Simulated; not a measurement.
# How many bands does the GW gap of BiSI (Pnma) need?, part 2 of 2

Wanted: a G0W0 gap for BiSI (Pnma) that is converged in bands and cutoff, or an estimate of the limit.

G0W0 on LDA, plane waves, PAW. Known limits of the many-body steps: not at the basis limit; no spin-orbit coupling; coarse k mesh.

So far. Step 4 (1061 empty bands, screening to 120 eV): Against the run with 2×4×2 mesh, 493 empty bands, screening to 72 eV, the gap moves by +0.04 eV.

The database entry behind the starting cell differs from later determinations by our own check (about 0.6 % short), so it need not match the best structure at ambient conditions.

### 5. Changing the frequency model: 2×4×2 mesh, 1061 empty bands, screening to 120 eV, plasmon pole

A plasmon pole stands in for the full frequency dependence of the screening; this run shows what that costs in accuracy.

File input.yaml:

```yaml
crystal:
  lattice:
    - [8.46, 0.0, 0.0]
    - [0.0, 4.14, 0.0]
    - [0.0, 0.0, 10.15]
  atoms:
    - { symbol: Bi, position: [0.1320060438, 0.25, 0.8749176334] }
    - { symbol: Bi, position: [0.8679939562, 0.75, 0.1250823666] }
    - { symbol: Bi, position: [0.6320060438, 0.25, 0.6250823666] }
    - { symbol: Bi, position: [0.3679939562, 0.75, 0.3749176334] }
    - { symbol: S, position: [0.8388815595, 0.25, 0.9515667406] }
    - { symbol: S, position: [0.1611184405, 0.75, 0.0484332594] }
    - { symbol: S, position: [0.3388815595, 0.25, 0.5484332594] }
    - { symbol: S, position: [0.6611184405, 0.75, 0.4515667406] }
    - { symbol: I, position: [0.5138404641, 0.25, 0.16973539] }
    - { symbol: I, position: [0.4861595359, 0.75, 0.83026461] }
    - { symbol: I, position: [1.0138404641, 0.25, 0.33026461] }
    - { symbol: I, position: [-0.0138404641, 0.75, 0.66973539] }
kpoints:
  mp_grid: { grid: [2, 4, 2] }
hamiltonian:
  xc: lda
scf:
  occupations: { method: fixed }
gw:
  n_empty_bands: 1061
  ecut_chi: 120.0
  qp_bands: [v4, c4]
  qp_kpoints: band_edges
  screening: { model: godby_needs }
```

The run is started by

```sh
> dft run input.yaml --threads 3 --pin off --max-ram 92160MiB --backend cuda --events-out ev --progress --plain --runs-dir out --devices 1 --max-vram 13GiB
```

Numbers of over 12 decimals in the logs are rounded to 6 here.

What it wrote:

```text
GPUs: using 1 of 1 available (devices: 1).
[...]
GPU FFT provider: cuFFT
GPU libraries: cuBLAS 13.8.2, cuFFT 12.4.0, cuSOLVER 12.3.4
Crystal: 12 atoms, lattice volume = 355.498 Å³
Basis set: ecut = 420 eV, 6893 PW (Γ)
Bands: 92, of which v1, the nominal top of the filled ones, is band 76 counted from 1 (75 counted from 0)
Symmetry: 8 space group operations
[...]
k-points: 12 of 16
[...]
0    80      9.7994   -10.3140    -3.5806   -14.3334  0.7941    10.2392    10.2382  root
[...]
11    77      9.9025    -9.8528    -3.6438   -13.9352  0.7956    10.3425    10.3412  root
    11    78      9.9025    -9.8528    -3.6438   -13.9352  0.7956    10.3425    10.3412  root
    11    79      9.9025    -9.8528    -3.6438   -13.9352  0.7956    10.3425    10.3412  root
    11    80      9.9025    -9.8528    -3.6438   -13.9352  0.7956    10.3425    10.3412  root
[key lines of the parts left out:]
SCF converged after 7 iterations
Free energy (F): -81249.991143 eV
Fermi energy:    7.221042 eV
```

Run time: 2.6 min. Hardware: 1 × NVIDIA H100 80GB HBM3 (shared by 6 runs) with 3 threads of AMD EPYC 7R13 (Zen 3), shared host; peak memory 6 GiB; 5.3 min of CPU time.

This step gave:

```yaml
bands_summed: 1137
plasmon_pole_fit_frequency: 24.28 eV
rpa_eps_infinity_on_this_mesh_eigenvalues: 8.147, 10.67, 13.06
plane_waves_in_the_screening_matrix: 1063
g0w0_gap_on_the_mesh: 2.488 eV
k_of_the_valence_top: 0, 0, -0.5
k_of_the_conduction_bottom: -0.5, 0, -0.5
starting_gap_on_the_mesh: 1.706 eV
least_direct_g0w0_gap_on_the_computed_points: 2.502 eV
```

Against the run with 2×4×2 mesh, 1061 empty bands, screening to 120 eV, the gap moves by +0.013 eV.

### 6. Changing the files and raising the bands: 2×4×2 mesh, 1572 empty bands, screening to 156 eV, hard PAW files

Other atomic data (hard PAW) test the pseudisation: the cutoff goes from 420 to 520 eV and the valence electrons from 152 to 184, which opens shells that were frozen. Bands and screening cutoff change too, so the step is no clean test of the files.

Changes to input.yaml since step 5:

```diff
@@ -22,2 +22,3 @@
   xc: lda
+  pseudopotentials: { kind: paw, source: dft }
 scf:
@@ -25,6 +26,6 @@
 gw:
-  n_empty_bands: 1061
-  ecut_chi: 120.0
+  n_empty_bands: 1572
+  ecut_chi: 156.0
   qp_bands: [v4, c4]
   qp_kpoints: band_edges
-  screening: { model: godby_needs }
+  screening: { model: contour_deformation }
```

What it wrote:

```text
GPUs: using 1 of 1 available (devices: 1).
[...]
GPU FFT provider: cuFFT
GPU libraries: cuBLAS 13.8.2, cuFFT 12.4.0, cuSOLVER 12.3.4
Crystal: 12 atoms, lattice volume = 355.498 Å³
Basis set: ecut = 520 eV, 9589 PW (Γ)
Bands: 111, of which v1, the nominal top of the filled ones, is band 92 counted from 1 (91 counted from 0)
Symmetry: 8 space group operations
[...]
k-points: 12 of 16
[...]
0    96     10.3721   -10.2921    -3.7231   -14.3110  0.7624    10.6695    10.6680  root
[...]
11    93     10.4751    -9.8294    -3.7607   -13.9111  0.7649    10.7978    10.7961  root
    11    94     10.4751    -9.8294    -3.7607   -13.9111  0.7649    10.7978    10.7961  root
    11    95     10.4751    -9.8294    -3.7607   -13.9111  0.7649    10.7978    10.7961  root
    11    96     10.4751    -9.8294    -3.7607   -13.9111  0.7649    10.7978    10.7961  root
[key lines of the parts left out:]
SCF converged after 9 iterations
Free energy (F): -95956.309284 eV
Fermi energy:    7.791137 eV
```

The job ended after 4.9 min (1 × NVIDIA H100 80GB HBM3 (shared by 6 runs) with 3 threads; peak memory 9.1 GiB).

This step gave:

- bands summed: 1664
- RPA ε∞ on this mesh (eigenvalues): 8.140, 10.65, 13.03
- plane waves in the screening matrix: 1589
- G0W0 gap on the mesh: 2.496 eV
- k of the valence top: 0, 0, -0.5
- k of the conduction bottom: -0.5, 0, -0.5
- starting gap on the mesh: 1.709 eV
- least direct G0W0 gap on the computed points: 2.518 eV

Against the run with 2×4×2 mesh, 1061 empty bands, screening to 120 eV, the gap moves by +0.02 eV.

### 7. The runs together

Times are wall times on 1 × NVIDIA H100 80GB HBM3 (shared by 6 runs) with 3 threads of AMD EPYC 7R13 (Zen 3), shared host, good to a factor of about two.

```tsv
mesh	files	frequency	bands summed	cutoff (eV)	start (eV)	G0W0 (eV)	time	host memory (GiB)
2×4×2	default PAW	contour deformation	250	36	1.706	2.399	33 s	1.7
2×4×2	default PAW	contour deformation	569	72	1.706	2.440	73 s	2.6
2×4×2	default PAW	contour deformation	1137	120	1.706	2.475	2.2 min	5.0
2×4×2	default PAW	plasmon pole	1137	120	1.706	2.488	2.6 min	6.0
2×4×2	hard PAW	contour deformation	1664	156	1.709	2.496	4.9 min	9.1
```

The parts of the quasiparticle energy at the two band edges (eV; QP = start + Σx + Σc − Vxc):

```tsv
run	edge	start	Σx	Σc	Vxc	Z	QP
250 bands	valence top	7.22	-17.53	2.29	-15.55	0.75	7.53
250 bands	conduction bottom	8.93	-9.97	-2.91	-13.88	0.79	9.93
569 bands	valence top	7.22	-17.53	1.88	-15.55	0.75	7.13
569 bands	conduction bottom	8.93	-9.97	-3.27	-13.88	0.78	9.57
1137 bands	valence top	7.22	-17.53	1.61	-15.55	0.74	6.85
1137 bands	conduction bottom	8.93	-9.97	-3.50	-13.88	0.78	9.33
```

### 8. What came out

```yaml
250_bands_36_ev: 2.399 eV
569_bands_72_ev: 2.440 eV
1137_bands_120_ev: 2.475 eV
estimated_limit_in_bands_and_cutoff: 2.51 eV
mesh_and_start: 2×4×2, LDA
```

In words: A line in one over the bands through the two highest rungs gives 2.51 eV, +0.04 eV from the top rung; the pair below gives 2.47 eV, so the estimate is still climbing. The rungs stand 0.11 eV (250 bands), 0.07 eV (569 bands) and 0.04 eV (1137 bands) from it. From 250 to 1137 bands the gap moves by +0.08 eV while the time grows 4.0-fold. Σc changes by −0.67 eV at the valence top and −0.60 eV at the conduction bottom, so the levels themselves move more than the gap between them. The plasmon-pole model gives +0.01 eV against contour deformation, 2 % of the correction, and saved no time in this program. With hard PAW files and 1664 bands the gap is 2.50 eV; the line for the default PAW files gives 2.49 eV at that count, a difference of +0.01 eV that holds the line's own error too. The cheapest rung within 0.1 eV of this estimate is that with 569 bands (73 s). The 2×4×2 mesh misses a band edge: over a band path and its finer mesh (run apart) the LDA gap is 1.62 eV, so the G0W0 gap over the zone may lie about 0.09 eV below its value on the mesh. The 2×4×2 mesh is coarse for this cell (its supercell is 17 Å along the shortest edge). The RPA ε∞ on it, from the LDA start, is 8.15, 10.67 and 13.06; such meshes misread the long-range screening, most where the gap is narrow. Where an edge is built on 6p states of lead, bismuth or thallium, scalar-relativistic gaps usually stand too wide, by a few tenths to over one eV. The many-body steps are scalar-relativistic: spin-orbit coupling is not in them.

[Paths, hosts, dates, memory and timing lines, banners, echoed tables and standing remarks are left out of the program output.]

[Logs are printed without paths, hosts, clocks, repeated set-up lines and the standing remarks that a program may print on its own settings, such as how far it seeks lower states.]

[Runs of the session that timed out or met a known fault of the program may be left out.]

[Cells called generated may have been cut or substituted from an entry of the Crystallography Open Database or the Materials Project.]

[Hosts, paths, dates, database ids (printed as entryN), source tags and the programs' standing remarks are cut or masked in the printed files.]
